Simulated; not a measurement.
# Quasi-harmonic thermodynamics of Ce (Fm-3m), part 4 of 5

Wanted: α(T), C_P(T) and B(T) of Ce in the quasi-harmonic approximation.

DFT PBEsol, scalar-relativistic, plane waves, PAW (the session's first sound run).

So far, principal linear expansion coefficients at 298 K (× 1e-6/K): step 7 (phonons on strained cells, functional PBEsol) 12.6.

## (9) A new level, relaxed again

The functional, the potentials or the cutoff change, so the crystal is relaxed again at the new setting.

This step: DFT LDA, scalar-relativistic, plane waves, PAW.

input.yaml reads:

```yaml
crystal:
  lattice:
    - [0.0, 2.2893756628, 2.2893756628]
    - [2.2893756628, 0.0, 2.2893756628]
    - [2.2893756628, 2.2893756628, 0.0]
  atoms:
    - { symbol: Ce, position: [0.0, 0.0, 0.0] }
kpoints:
  mp_grid: { grid: [16, 16, 16] }
hamiltonian:
  xc: lda
scf:
  occupations: { method: methfessel_paxton, width: 0.2 }
  lower_state_search: "off"
output:
  forces: true
  stress: true
  eigenvalues: true
relax:
  adjacent_minimum: "off"
  f_tol: 0.001
  max_steps: 60
  cell: { stress_tol: 0.01 }
```

On the command line:

```console
$ dft run input.yaml --threads 8 --pin off --max-ram 16384MiB --backend cpu --events-out ev --progress --plain --runs-dir out
```

Numbers of over 12 decimals in the logs are rounded to 6 here.

Output:

```text
[...]
Crystal: 1 atoms, lattice volume = 23.998 Å³
Basis set: ecut = 420 eV, 459 PW (Γ)
Bands: 16, of which v1, the nominal top of the filled ones, is band 6 counted from 1 (5 counted from 0)
Symmetry: 48 space group operations
[...]
k-points: 145 of 4096
[...]
SCF iter   1: F=—  HF=-6401.404780 eV  |F-HF|=—  |Δ(HF+E_count)|=         —  Δρ=2.67e-1  dr2=1.10e1  ethr=3.10e-3  ⟨swp⟩=5.0  Hψ=12877  notcnv=0
[...]
SCF iter  10: F=-6397.646744 eV  HF=-6397.646744 eV  |F-HF|=1.36e-11  |Δ(HF+E_count)|=   2.28e-8  S|Δr|=    0.00e0  Δρ=3.26e-7  dr2=4.93e-12  ethr=8.33e-10  ⟨swp⟩=5.0  Hψ=9073  notcnv=0
SCF 1 converged in 10 iterations: F = -6397.646744 eV  dr2 = 4.93e-12
[...]
relax step   1: F+E_penalty+E_count = -6397.64674417 eV  Δ(F+E_penalty+E_count) = +0.000e0 eV  max|allowed force component| = 0.000e0 eV/Å  Δτ_max = 0.0000 Å  P = -2.081 GPa  Ω = 23.998 Å³  (10 SCF iters, dr2 threshold 1.00e-7 eV, accepted)
Crystal: 1 atoms, lattice volume = 22.961 Å³
[...]
SCF iter   5: F=-6397.653268 eV  HF=-6397.653268 eV  |F-HF|=4.38e-9  |Δ(HF+E_count)|=   4.65e-8  S|Δr|=    0.00e0  Δρ=5.03e-6  dr2=6.07e-9  ethr=8.33e-10  ⟨swp⟩=7.0  Hψ=11613  notcnv=0
SCF 2 converged in 5 iterations: F = -6397.653268 eV  dr2 = 6.07e-9
relax step   2: F+E_penalty+E_count = -6397.65326839 eV  Δ(F+E_penalty+E_count) = -6.524e-3 eV  max|allowed force component| = 0.000e0 eV/Å  Δτ_max = 0.0000 Å  P = +0.264 GPa  Ω = 22.961 Å³  energy of the carried Pulay correction = +3.403e-4 eV  (5 SCF iters, dr2 threshold 1.00e-7 eV, accepted)
Crystal: 1 atoms, lattice volume = 23.073 Å³
[...]
SCF iter   4: F=-6397.653316 eV  HF=-6397.653316 eV  |F-HF|=1.85e-9  |Δ(HF+E_count)|=   3.18e-7  S|Δr|=    0.00e0  Δρ=7.33e-6  dr2=6.55e-9  ethr=8.33e-10  ⟨swp⟩=7.1  Hψ=11087  notcnv=0
SCF 3 converged in 4 iterations: F = -6397.653316 eV  dr2 = 6.55e-9
relax step   3: F+E_penalty+E_count = -6397.65331633 eV  Δ(F+E_penalty+E_count) = -4.795e-5 eV  max|allowed force component| = 0.000e0 eV/Å  Δτ_max = 0.0000 Å  P = -0.018 GPa  Ω = 23.073 Å³  energy of the carried Pulay correction = +3.024e-4 eV  (4 SCF iters, dr2 threshold 1.00e-7 eV, accepted)
[...]
relax step   4: F+E_penalty+E_count = -6397.65331912 eV  Δ(F+E_penalty+E_count) = -2.790e-6 eV  max|allowed force component| = 0.000e0 eV/Å  Δτ_max = 0.0000 Å  P = -0.000 GPa  Ω = 23.066 Å³  energy of the carried Pulay correction = +3.048e-4 eV  (4 SCF iters, dr2 threshold 7.82e-10 eV, accepted)
[...]
SCF iter   6: F=-6397.652988 eV  HF=-6397.652988 eV  |F-HF|=3.64e-12  |Δ(HF+E_count)|=  3.64e-12  S|Δr|=    0.00e0  Δρ=1.51e-8  dr2=2.63e-14  ethr=1.00e-12  ⟨swp⟩=5.0  Hψ=6590  notcnv=0
SCF 5 converged in 6 iterations: F = -6397.652988 eV  dr2 = 2.63e-14
relax step   5: F+E_penalty+E_count = -6397.65298752 eV  Δ(F+E_penalty+E_count) = +3.316e-4 eV  max|allowed force component| = 0.000e0 eV/Å  Δτ_max = 0.0000 Å  P = +0.007 GPa  Ω = 23.066 Å³  stress off target by 6.55e-3 GPa  SCF on the basis re-selected at this cell (its energy is not comparable with the rows above)  (6 SCF iters)
[...]
SCF converged after 6 iterations
[...]
Free energy (F): -6397.652988 eV
[...]
Internal energy: -6397.656087 eV  (E = F + TS)
E sigma→0 (E₀):  -6397.653762 eV
Entropy (-TS):   0.003099 eV (3.099 meV/atom)
Fermi energy:    18.808014 eV
[...]
--- Stress (GPa, compression-positive) ---
        0.006554       0.000000      -0.000000
       -0.000000       0.006554      -0.000000
       -0.000000      -0.000000       0.006554
  P = ⅓ Tr σ = 0.0066 GPa (0.066 kbar)
--- Band table (eV; the first three rows and the last of 145) ---
  k-point 0: bands = [... 2 lower, 3.3760, 3.3760, 16.3226, 18.4163, 19.1884, 19.1884, 19.1884, 20.1285, ... 6 higher]
  k-point 1: bands = [... 2 lower, 3.3551, 3.3551, 16.5404, 18.3429, 19.1672, 19.1951, 19.1951, 19.9349, ... 6 higher]
  k-point 2: bands = [... 2 lower, 3.2963, 3.2963, 17.0432, 18.2388, 19.1060, 19.2155, 19.2155, 19.7168, ... 6 higher]
  k-point 144: bands = [... 2 lower, 0.6528, 1.7277, 17.3976, 18.7501, 18.7501, 18.9433, 19.5980, 19.5980, ... 6 higher]
--- Relaxed structure (4 steps of the walk, 4 accepted, 1 SCFs on fresh bases) ---
[...]
cell:  # Å, volume = 23.0661 Å³
    - [0, 2.259340, 2.259340]
    - [2.259340, 0, 2.259340]
    - [2.259340, 2.259340, 0]
  atoms:
    - { symbol: Ce, position: [0.0, 0.0, 0.0] }
```

Wall time 2.6 s (8 threads of Arm Neoverse V2, shared host); peak memory 0.35 GiB.

Step by step:

| step | energy less that of the first step (eV) | largest force component (eV/Å) | pressure (GPa) | volume (Å³) |
| --- | --- | --- | --- | --- |
| 1 | 0.0000 | 0.0000 | -2.08 | 24.00 |
| 2 | -0.0065 | 0.0000 | 0.26 | 22.96 |
| 3 | -0.0066 | 0.0000 | -0.02 | 23.07 |
| 4 | -0.0066 | 0.0000 | 0.00 | 23.07 |
| 5* | -0.0062 | 0.0000 | 0.01 | 23.07 |

Relaxation steps marked * repeat the geometry before them on a plane-wave basis chosen anew for their cell, so energy and pressure can jump there.

| conventional cell, symmetrised | before | after | change |
| --- | --- | --- | --- |
| a (Å) | 4.579 | 4.519 | -1.3 % |
| b (Å) | 4.579 | 4.519 | -1.3 % |
| c (Å) | 4.579 | 4.519 | -1.3 % |
| volume (Å³/atom) | 24.00 | 23.07 | -3.9 % |

The relaxed structure:

```cif
data_structure
_symmetry_space_group_name_H-M 'P 1'
_symmetry_Int_Tables_number 1
_cell_length_a 3.1952
_cell_length_b 3.1952
_cell_length_c 3.1952
_cell_angle_alpha 60.000
_cell_angle_beta 60.000
_cell_angle_gamma 60.000
_cell_volume 23.07
loop_
_atom_site_label
_atom_site_type_symbol
_atom_site_fract_x
_atom_site_fract_y
_atom_site_fract_z
_atom_site_occupancy
Ce1 Ce 0.00000 0.00000 0.00000 1
```

This step gave:

```
pressure        : 0.006554 GPa
volume per atom : 23.07 Å³/atom
```

The residual pressure is 0.0066 GPa, small enough for phonons.

## (10) A run with changed settings

One run with other settings shows how much the ground state depends on them.

This step: DFT LDA, scalar-relativistic, plane waves, PAW; settings changed.

input.yaml reads:

```yaml
crystal:
  lattice:
    - [0.0, 2.2593404053, 2.2593404053]
    - [2.2593404053, 0.0, 2.2593404053]
    - [2.2593404053, 2.2593404053, 0.0]
  atoms:
    - { symbol: Ce, position: [0.0, 0.0, 0.0] }
kpoints:
  mp_grid: { grid: [1, 1, 1] }
hamiltonian:
  xc: lda
scf:
  occupations: { method: methfessel_paxton, width: 0.2 }
  lower_state_search: "off"
  max_iter: 60
output:
  forces: true
  eigenvalues: true
  stress: true
```

Output:

```text
[...]
Crystal: 1 atoms, lattice volume = 23.066 Å³
Basis set: ecut = 420 eV, 459 PW (Γ)
Bands: 16, of which v1, the nominal top of the filled ones, is band 6 counted from 1 (5 counted from 0)
Symmetry: 48 space group operations
[...]
k-points: 1
[...]
SCF iter   1: F=—  HF=-6389.866163 eV  |F-HF|=—  |Δ(HF+E_count)|=         —  Δρ=2.87e-1  dr2=8.21e0  ethr=3.10e-3  ⟨swp⟩=5.0  Hψ=72  notcnv=0
[...]
SCF iter  13: F=-6387.703613 eV  HF=-6387.703613 eV  |F-HF|=2.24e-9  |Δ(HF+E_count)|=   8.59e-9  S|Δr|=    0.00e0  Δρ=3.88e-6  dr2=2.73e-9  ethr=8.33e-10  ⟨swp⟩=4.0  Hψ=38  notcnv=0
SCF 1 converged in 13 iterations: F = -6387.703613 eV  dr2 = 2.73e-9
[...]
SCF converged after 13 iterations
[...]
Free energy (F): -6387.703613 eV
[...]
Internal energy: -6387.664248 eV  (E = F + TS)
E sigma→0 (E₀):  -6387.693772 eV
Entropy (-TS):   -0.039365 eV (-39.365 meV/atom)
Fermi energy:    20.700015 eV
Step filling:    the computed levels leave a gap of 0.2237 eV = 1.1 smearing widths at the electron count; against every level under it full and every level over it empty, smearing changes F+E_penalty+E_count by +31.025 meV and its σ→0 estimate by +40.866 meV
[...]
--- Stress (GPa, compression-positive) ---
      232.981577      -0.000000      -0.000000
        0.000000     232.981577       0.000000
        0.000000       0.000000     232.981577
  P = ⅓ Tr σ = 232.9816 GPa (2329.816 kbar)
--- Band table (eV) ---
  k-point 0: bands = [... 2 lower, 4.7035, 4.7035, 16.4620, 20.6096, 20.8333, 20.8333, 20.8333, 21.5297, ... 6 higher]
```

Wall time 0.34 s (8 threads); peak memory 0.23 GiB.

The run finished. A setting was moved off its sound value on purpose, so it serves as a test and not as the result.

The fault put into the input: one k-point for a small cell (kpoints.mp_grid.grid = [1, 1, 1]).

## (11) The quasi-harmonic study

The study relaxes the crystal at several strains, solves the phonons on some of them and minimises the free energy at each temperature (static energy, vibrations, the electrons in a metal, and PV under a set pressure); the q-mesh sets how far the force constants reach.

This step: DFT LDA, scalar-relativistic, plane waves, PAW.

input.yaml, the sections that differ from step 10:

```yaml
kpoints:
  mp_grid: { grid: [16, 16, 16] }
scf:
  occupations: { method: methfessel_paxton, width: 0.2 }
  lower_state_search: "off"
output:
  eigenvalues: true
phonons:
  method: dfpt
  qmesh: [4, 4, 4]
  temperatures: { t_max: 1200.0, t_step: 50 }
  thermal_expansion: {}
# crystal, hamiltonian: as in step 10
```

Output:

```text
[...]
Crystal: 1 atoms, lattice volume = 23.066 Å³
Basis set: ecut = 487.2 eV, 537 PW (Γ), exchange–correlation on 48×48×48 points (8 copies of the dense FFT grid, shifted against one another)
Bands: 16, of which v1, the nominal top of the filled ones, is band 6 counted from 1 (5 counted from 0)
Symmetry: 48 space group operations
[...]
k-points: 145 of 4096
[...]
SCF iter   1: F=—  HF=-6401.419359 eV  |F-HF|=—  |Δ(HF+E_count)|=         —  Δρ=2.72e-1  dr2=1.10e1  ethr=3.10e-3  ⟨swp⟩=4.8  Hψ=11998  notcnv=0
[...]
SCF iter  12: F=-6397.654167 eV  HF=-6397.654167 eV  |F-HF|=3.64e-12  |Δ(HF+E_count)|=  5.09e-11  S|Δr|=    0.00e0  Δρ=2.37e-7  dr2=6.26e-12  ethr=1.00e-12  ⟨swp⟩=10.1  Hψ=12950  notcnv=0
SCF 1 converged in 12 iterations: F = -6397.654167 eV  dr2 = 6.26e-12
[...]
relax step   1: F+E_penalty+E_count = -6397.65416718 eV  Δ(F+E_penalty+E_count) = +0.000e0 eV  max|allowed force component| = 0.000e0 eV/Å  Δτ_max = 0.0000 Å  (12 SCF iters, accepted)
SCF converged after 12 iterations
[...]
Free energy (F): -6397.654167 eV
[...]
Internal energy: -6397.657274 eV  (E = F + TS)
E sigma→0 (E₀):  -6397.654944 eV
Entropy (-TS):   0.003107 eV (3.107 meV/atom)
Fermi energy:    18.807514 eV
[...]
--- Stress (GPa, compression-positive) ---
       -0.018791      -0.000000       0.000000
       -0.000000      -0.018791      -0.000000
        0.000000       0.000000      -0.018791
  P = ⅓ Tr σ = -0.0188 GPa (-0.188 kbar)
--- Band table (eV; the first three rows and the last of 145) ---
  k-point 0: bands = [... 2 lower, 3.3771, 3.3771, 16.3225, 18.4156, 19.1877, 19.1877, 19.1877, 20.1278, ... 6 higher]
  k-point 1: bands = [... 2 lower, 3.3562, 3.3562, 16.5403, 18.3422, 19.1665, 19.1944, 19.1944, 19.9343, ... 6 higher]
  k-point 2: bands = [... 2 lower, 3.2973, 3.2973, 17.0431, 18.2382, 19.1053, 19.2149, 19.2149, 19.7162, ... 6 higher]
  k-point 144: bands = [... 2 lower, 0.6537, 1.7286, 17.3974, 18.7496, 18.7496, 18.9427, 19.5973, 19.5973, ... 6 higher]
── thermal expansion: 3 new cells, 3 in all ──
thermal expansion: relaxation of cell 2
thermal expansion: relaxation of cell 3
── thermal expansion: 2 new cells, 5 in all ──
thermal expansion: relaxation of cell 4
thermal expansion: electrons of cell 4
thermal expansion: phonons of cell 4
thermal expansion: relaxation of cell 5
thermal expansion: electrons of cell 1
thermal expansion: electrons of cell 2
thermal expansion: electrons of cell 3
thermal expansion: electrons of cell 5
thermal expansion: phonons of cell 5
── thermal expansion: 6 new cells, 11 in all ──
thermal expansion: relaxation of cell 6
thermal expansion: relaxation of cell 7
thermal expansion: relaxation of cell 8
thermal expansion: relaxation of cell 9
thermal expansion: relaxation of cell 10
thermal expansion: relaxation of cell 11
thermal expansion: electrons of cell 6
thermal expansion: electrons of cell 7
thermal expansion: electrons of cell 8
thermal expansion: electrons of cell 9
thermal expansion: electrons of cell 10
thermal expansion: electrons of cell 11
thermal expansion: phonons of cell 6
thermal expansion: phonons of cell 7
thermal expansion: phonons of cell 8
--- Relaxed structure (1 steps of the walk, 1 accepted, 0 SCFs on fresh bases) ---
  F+E_penalty+E_count = -6397.65416718 eV   max|allowed force component| = 0.000e0 eV/Å
  atoms:
    - { symbol: Ce, position: [0.0, 0.0, 0.0] }
--- Thermal expansion: 11 cells in 3 rounds, 0 GPa ---
  no lower state was looked for at cell 4: scf.lower_state_search: off
  without vibrations: a 3.19574, b 3.19574, c 3.19574 Å, V 23.0780 Å³, B 57.41 GPa
  at 0 K: a 3.19843, b 3.19843, c 3.19843 Å, V 23.1365 Å³, B 57.35 GPa
  zero-point expansion: a +0.084, b +0.084, c +0.084, V +0.253 %
[...]
0.00    3.19843    3.19843    3.19843    23.1365 |    0.00    0.00    0.00    0.00 |   26.95 |     0.000     0.000 |    57.35    57.35
   150.00    3.20171    3.20171    3.20171    23.2077 |   10.61   10.61   10.61   31.82 |   33.62 |    24.099    23.978 |    56.85    57.14
   298.15    3.20704    3.20704    3.20704    23.3238 |   11.70   11.70   11.70   35.11 |       - |    26.323    26.033 |    56.05    56.68
   400.00    3.21096    3.21096    3.21096    23.4093 |   12.25   12.25   12.25   36.76 |   36.00 |    27.260    26.838 |    55.42    56.29
   550.00    3.21708    3.21708    3.21708    23.5434 |   13.15   13.15   13.15   39.46 |   37.38 |    28.606    27.946 |    54.33    55.61
   700.00    3.22369    3.22369    3.22369    23.6888 |   14.26   14.26   14.26   42.79 |   38.94 |    30.168    29.199 |    53.03    54.79
   850.00    3.23092    3.23092    3.23092    23.8487 |   15.68   15.68   15.68   47.05 |   40.78 |    32.110    30.720 |    51.45    53.78
  1000.00    3.23896    3.23896    3.23896    24.0270 |   17.50   17.50   17.50   52.50 |   42.96 |    34.504    32.529 |    49.53    52.54
  1150.00    3.24801    3.24801    3.24801    24.2291 |   19.81   19.81   19.81   59.42 |   45.56 |    37.377    34.579 |    47.23    51.05
  1200.00    3.25130    3.25130    3.25130    24.3028 |   20.70   20.70   20.70   62.10 |   46.54 |    38.445    35.304 |    46.37    50.49
[...]
vibrations' free energy: its fit leaves 0.0001 meV an atom at the most
[...]
free energies summed between the sampled wave vectors
[...]
```

Elapsed: 15 min, on 8 threads; peak memory 4.3 GiB.

This step gave:

```yaml
pressure: -0.01879 GPa
volume_expansion_coefficient_at_298_k: 35.11 1e-6/K
c_p_at_298_k: 26.32 J/mol-atom/K
entropy_at_298_k: 48.45 J/mol-atom/K
isothermal_bulk_modulus_at_298_k: 56.05 GPa
grueneisen_parameter_at_298_k: 1.062
volume_at_298_k: 23.32 Å³/atom
principal_linear_expansion_coefficients_at_298_k: 11.7, 11.7, 11.7 1e-6/K
```

Strained cells of the study; zero-point energy where phonons were solved; the pressures are stresses at a fixed cutoff and can carry an offset from the finite basis. Expansion cells, by row:

| cell | \|a\| (Å) | \|b\| (Å) | \|c\| (Å) | V (Å³/atom) | E - E_lowest (meV/atom) | pressure, compression positive (GPa) | gap (eV) | zero-point energy (meV/atom) |
| --- | --- | --- | --- | --- | --- | --- | --- | --- |
| 1 | 3.195 | 3.195 | 3.195 | 23.07 | 0 | -0.037 | - | - |
| 2 | 3.221 | 3.221 | 3.221 | 23.62 | 2.373 | -1.333 | - | - |
| 3 | 3.17 | 3.17 | 3.17 | 22.52 | 2.334 | 1.404 | - | - |
| 4 | 3.195 | 3.195 | 3.195 | 23.06 | 0.001 | -0.031 | - | 17.23 |
| 5 | 3.211 | 3.211 | 3.211 | 23.41 | 0.938 | -0.859 | - | 16.93 |
| 6 | 3.236 | 3.236 | 3.236 | 23.97 | 5.962 | -2.051 | - | 16.47 |
| 7 | 3.257 | 3.257 | 3.257 | 24.43 | 13.17 | -2.942 | - | 16.11 |
| 8 | 3.278 | 3.278 | 3.278 | 24.9 | 23.05 | -3.761 | - | 15.76 |
| 9 | 3.163 | 3.163 | 3.163 | 22.38 | 3.721 | 1.797 | - | - |
| 10 | 3.179 | 3.179 | 3.179 | 22.72 | 0.904 | 0.853 | - | - |
| 11 | 3.304 | 3.304 | 3.304 | 25.51 | 38.91 | -4.687 | - | - |

(Part 4 of 5 ends here.)

[Logs are printed without paths, hosts, clocks, repeated set-up lines and the standing remarks that a program may print on its own settings, such as how far it seeks lower states.]

[Hosts, paths, dates, database ids (printed as entryN), source tags and the programs' standing remarks are cut or masked in the printed files.]

[A step with changed settings may run another functional than the one named; its input shows which.]

[Pressures of single members of a volume series are the stress at the run's cutoff; with an incomplete basis they can lie off −dE/dV of the same runs, and they are not shown converged.]
